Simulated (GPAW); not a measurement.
**Al2O3 (Corundum): accuracy against cost in an optics calculation**

Aim: the local-field cutoff that the static response and the spectrum of Al2O3 (Corundum) need.

Main program and level: GPAW 26.7.0; DFT, PBE, plane-wave PAW (GPAW data sets), scalar-relativistic, RPA, optical limit.

Most raw output is cut from this account.

### 1. The starting structure

The structure is trigonal, space group R-3c (No. 167). Conventional cell: a = 4.760 Å, b = 4.760 Å, c = 12.996 Å, α = 90.00°, β = 90.00°, γ = 120.00°. Nearest to Al lie 6 O at 1.85 to 1.97 Å. Nearest to O lie 4 Al at 1.85 to 1.97 Å. Farther neighbours and most contacts between anions are not listed.

Structure file:

```
Al O
1.0
     2.38025    1.37424    4.33187
    -2.38025    1.37424    4.33187
     0.00000   -2.74848    4.33187
Al O
4 6
Direct
  0.85216 0.85216 0.85216
  0.64784 0.64784 0.64784
  0.14784 0.14784 0.14784
  0.35216 0.35216 0.35216
  0.05668 0.75000 0.44332
  0.75000 0.44332 0.05668
  0.44332 0.05668 0.75000
  0.94332 0.25000 0.55668
  0.25000 0.55668 0.94332
  0.55668 0.94332 0.25000
```

### 2. Ground state

The self-consistent density comes first; it also tells whether there is a gap, which decides the occupations and the need for a Drude term.

gs.py reads:

```python
from ase import Atoms
from ase.dft.bandgap import bandgap
from gpaw import GPAW, PW, FermiDirac

atoms = Atoms(['Al', 'Al', 'Al', 'Al', 'O', 'O', 'O', 'O', 'O', 'O'],
              cell=[[2.380249999995, 1.374237978219, 4.331866666705],
                    [-2.380249999995, 1.374237978219, 4.331866666705],
                    [0.000000000000, -2.748475956489, 4.331866666689]],
              scaled_positions=[[0.852160000000, 0.852160000000, 0.852160000000],
                                [0.647840000000, 0.647840000000, 0.647840000000],
                                [0.147840000000, 0.147840000000, 0.147840000000],
                                [0.352160000000, 0.352160000000, 0.352160000000],
                                [0.056680000000, 0.750000000000, 0.443320000000],
                                [0.750000000000, 0.443320000000, 0.056680000000],
                                [0.443320000000, 0.056680000000, 0.750000000000],
                                [0.943320000000, 0.250000000000, 0.556680000000],
                                [0.250000000000, 0.556680000000, 0.943320000000],
                                [0.556680000000, 0.943320000000, 0.250000000000]],
              pbc=[True, True, True])
atoms.calc = GPAW(mode=PW(550), xc='PBE', kpts={'size': (6, 6, 6), 'gamma': True},
                  occupations=FermiDirac(0.05), maxiter=150, txt='gs.txt')
print('energy (eV)', atoms.get_potential_energy())
print('Fermi level (eV)', atoms.calc.get_fermi_level())
print('valence electrons', atoms.calc.get_number_of_electrons())
print('gap (eV)', bandgap(atoms.calc, output=None)[0])
print('direct gap (eV)', bandgap(atoms.calc, direct=True, output=None)[0])
atoms.calc.write('gs.gpw')
```

Launch:

```console
> OMP_NUM_THREADS=1 python gs.py
```

Wall time 76 s (1 thread of Arm Neoverse V1, shared host); peak memory 0.24 GiB.

There is a gap, 6.21 eV on this mesh (points off the mesh can give less), so no carriers' term is needed.

### 3. Bands for the response

At the fixed density, many empty bands are solved on the mesh of the response, since the spectrum sums over them.

nscf.py reads:

```python
from ase.dft.bandgap import bandgap
from gpaw import GPAW, FermiDirac

calc = GPAW('gs.gpw').fixed_density(kpts={'size': (7, 7, 7), 'gamma': True}, nbands=63, convergence={'bands': 57},
                                    occupations=FermiDirac(0.001), txt='nscf.txt')
print('gap (eV)', bandgap(calc, output=None)[0])
print('direct gap (eV)', bandgap(calc, direct=True, output=None)[0])
print('top band over the Fermi level (eV)', min(calc.get_eigenvalues(kpt=k)[56] for k in range(len(calc.get_ibz_k_points()))) - calc.get_fermi_level())
calc.write('full.gpw', mode='all')
```

Launch:

```console
> OMP_NUM_THREADS=1 python nscf.py
```

The job ended after 4.8 min (1 thread; peak memory 0.4 GiB).

### 4. Dielectric function, RPA

Transitions between filled and empty bands, summed over the zone, give the optical response, so mesh, band count and broadening shape it.

The induced potential is part of this response.

df.py reads:

```python
from gpaw.response.df import DielectricFunction

df = DielectricFunction('full.gpw', frequencies={'type': 'nonlinear', 'domega0': 0.03, 'omega2': 8},
                        ecut=50,
                        eta=0.12,
                        nbands=57,
                        txt='df.txt')
for direction in ['x', 'z']:
    df.get_dielectric_function(xc='RPA', direction=direction, filename=f'df_{direction}.csv')
```

Launch:

```console
> OMP_NUM_THREADS=1 python df.py
```

Run time: 54 s. Hardware: 1 thread; peak memory 0.31 GiB.

The Im ε has structure finer than the step of the table below, so its rows give means over 0.25 eV, whole bins alone (the curve runs from 0 to 14.0 eV). Peaks (eV: height): E ∥ x 8.641: 1.70, 11.252: 5.10; E ∥ z 7.847: 1.60, 11.103: 4.62.

Sum at mesh points, not converged in k; values under the direct gap are tails of Lorentzian lines. Table of Im ε by photon energy; means over each step:

| photon energy (eV) | E ∥ x | E ∥ z |
| --- | --- | --- |
| 0.25 | 8.3e-4 | 8.1e-4 |
| 0.50 | 0.00166 | 0.00162 |
| 0.75 | 0.00251 | 0.00245 |
| 1.00 | 0.00337 | 0.00329 |
| 1.25 | 0.00426 | 0.00416 |
| 1.50 | 0.00518 | 0.00505 |
| 1.75 | 0.00614 | 0.00599 |
| 2.00 | 0.00715 | 0.00698 |
| 2.25 | 0.00822 | 0.00802 |
| 2.50 | 0.00935 | 0.00913 |
| 2.75 | 0.0106 | 0.0103 |
| 3.00 | 0.0119 | 0.0116 |
| 3.25 | 0.0134 | 0.0131 |
| 3.50 | 0.0150 | 0.0147 |
| 3.75 | 0.0168 | 0.0165 |
| 4.00 | 0.0189 | 0.0185 |
| 4.25 | 0.0213 | 0.0208 |
| 4.50 | 0.0241 | 0.0237 |
| 4.75 | 0.0275 | 0.0270 |
| 5.00 | 0.0318 | 0.0313 |
| 5.25 | 0.0375 | 0.0371 |
| 5.50 | 0.0456 | 0.0456 |
| 5.75 | 0.0596 | 0.0610 |
| 6.00 | 0.0970 | 0.109 |
| 6.25 | 0.204 | 0.201 |
| 6.50 | 0.310 | 0.285 |
| 6.75 | 0.655 | 0.712 |
| 7.00 | 0.509 | 0.699 |
| 7.25 | 0.651 | 0.535 |
| 7.50 | 0.984 | 0.749 |
| 7.75 | 1.02 | 1.16 |
| 8.00 | 0.756 | 1.00 |
| 8.25 | 0.949 | 0.708 |
| 8.50 | 1.43 | 1.15 |
| 8.75 | 1.41 | 1.50 |
| 9.00 | 1.10 | 1.29 |
| 9.25 | 1.66 | 1.44 |
| 9.50 | 2.12 | 1.66 |
| 9.75 | 2.42 | 2.38 |
| 10.00 | 2.85 | 2.79 |
| 10.25 | 3.19 | 3.69 |
| 10.50 | 3.59 | 3.77 |
| 10.75 | 4.39 | 4.28 |
| 11.00 | 4.85 | 4.51 |
| 11.25 | 5.06 | 4.43 |
| 11.50 | 4.87 | 4.30 |
| 11.75 | 4.45 | 4.01 |
| 12.00 | 4.25 | 3.38 |
| 12.25 | 4.44 | 3.11 |
| 12.50 | 4.24 | 3.08 |
| 12.75 | 3.71 | 3.26 |
| 13.00 | 3.55 | 3.36 |
| 13.25 | 3.14 | 3.21 |
| 13.50 | 2.97 | 3.28 |
| 13.75 | 2.89 | 3.13 |

### 5. Local-field cutoff

This series holds local fields. The dielectric matrix grows with this cutoff, and its cost grows faster.

df.py reads:

```python
from gpaw.response.df import DielectricFunction

df = DielectricFunction('full.gpw', frequencies={'type': 'nonlinear', 'domega0': 0.03, 'omega2': 8},
                        ecut=15,
                        eta=0.12,
                        nbands=57,
                        txt='df.txt')
for direction in ['x']:
    df.get_dielectric_function(xc='RPA', direction=direction, filename=f'df_{direction}.csv')
```

The other runs of the series differ from it in this setting alone.

| local-field cutoff | electronic dielectric constant ε∞ along x | against the last (%) | curve against the last (%) | time | memory (GiB) |
| --- | --- | --- | --- | --- | --- |
| 15 eV | 3.17 | +3.97 | 9.1 | 5.7 min | 0.26 |
| 25 eV | 3.167 | +3.86 | 8.9 | 5.7 min | 0.27 |
| 35 eV | 3.066 | +0.53 | 4.5 | 5.7 min | 0.28 |
| 50 eV | 3.065 | +0.50 | 4.6 | 5.7 min | 0.31 |
| 70 eV | 3.064 | +0.47 | 3.7 | 5.8 min | 0.54 |
| 90 eV | 3.049 | +0.00 | 0.0 | 5.9 min | 0.85 |

The curve's departure is the area between Im ε of a run and of the last, over the area under the last, as far as both reach. Times are for 1 thread of Arm Neoverse V1, shared host, the bands' step included.

The runs together. The Im ε by photon energy; read off at these points:

| photon energy (eV) | 15 eV | 50 eV | 90 eV |
| --- | --- | --- | --- |
| 0.00 | 0 | 0 | 0 |
| 0.50 | 0.00174 | 0.00166 | 0.00162 |
| 1.00 | 0.00354 | 0.00337 | 0.00329 |
| 1.50 | 0.00543 | 0.00518 | 0.00506 |
| 2.00 | 0.00749 | 0.00714 | 0.00697 |
| 2.50 | 0.00979 | 0.00935 | 0.00912 |
| 3.00 | 0.0124 | 0.0119 | 0.0116 |
| 3.50 | 0.0156 | 0.0150 | 0.0146 |
| 4.00 | 0.0196 | 0.0189 | 0.0183 |
| 4.50 | 0.0248 | 0.0241 | 0.0233 |
| 5.00 | 0.0325 | 0.0317 | 0.0306 |
| 5.50 | 0.0460 | 0.0454 | 0.0435 |
| 6.00 | 0.0915 | 0.0925 | 0.0878 |
| 6.50 | 0.270 | 0.278 | 0.260 |
| 7.00 | 0.466 | 0.487 | 0.457 |
| 7.50 | 0.936 | 0.981 | 0.915 |
| 8.00 | 0.690 | 0.721 | 0.677 |
| 8.50 | 1.37 | 1.43 | 1.31 |
| 8.64 | 1.62 | 1.70 | 1.59 |
| 9.00 | 1.01 | 1.05 | 0.969 |
| 9.50 | 2.07 | 2.13 | 1.94 |
| 10.00 | 2.83 | 2.86 | 2.65 |
| 10.50 | 3.61 | 3.55 | 3.40 |
| 11.00 | 5.09 | 4.81 | 4.75 |
| 11.25 | 5.50 | 5.10 | 5.14 |
| 11.33 | 5.49 | 5.07 | 5.15 |
| 11.50 | 5.34 | 4.89 | 5.02 |
| 12.00 | 4.81 | 4.22 | 4.40 |
| 12.42 | 5.21 | 4.45 | 4.66 |
| 12.50 | 5.02 | 4.32 | 4.54 |
| 13.00 | 4.27 | 3.60 | 3.77 |
| 13.50 | 3.64 | 2.97 | 3.09 |

From 35 eV on, the result stays within 1 % of the last run, at 97 % of its time. The whole curve is within 5 % from 35 eV on.

### 6. What came out

```json
{
 "local-field cutoff": "35 eV (3.066, 5.7 min)"
}
```

In words: Settings that hold the static response within 1 %: local-field cutoff: 35 eV. The cheapest run is off by 4.0 %. For the whole curve within 5 %: local-field cutoff: 35 eV. The other settings weren't varied here. Convergence concerns the numerics only. Excitons and phonon-assisted transitions are missing; PBE gaps are as a rule too small, which pulls the onset down and ε∞ up. In this version of GPAW the matrix elements of the optical limit are incomplete, which can lower ε − 1 by up to a tenth where first-row anions or d states rule, and shift it by more in d metals. In the base run the sum runs over mesh points 0.23 Å⁻¹ apart with no interpolation, so peaks are partly noise of the mesh and static values carry its error.

[Machine, clock and banner lines and Python warnings are left out of the logs.]

[Logs are printed without paths, hosts, clocks, repeated set-up lines and the standing remarks that a program may print on its own settings, such as how far it seeks lower states.]

[Hosts, paths, dates, database ids (printed as entryN), source tags and the programs' standing remarks are cut or masked in the printed files.]
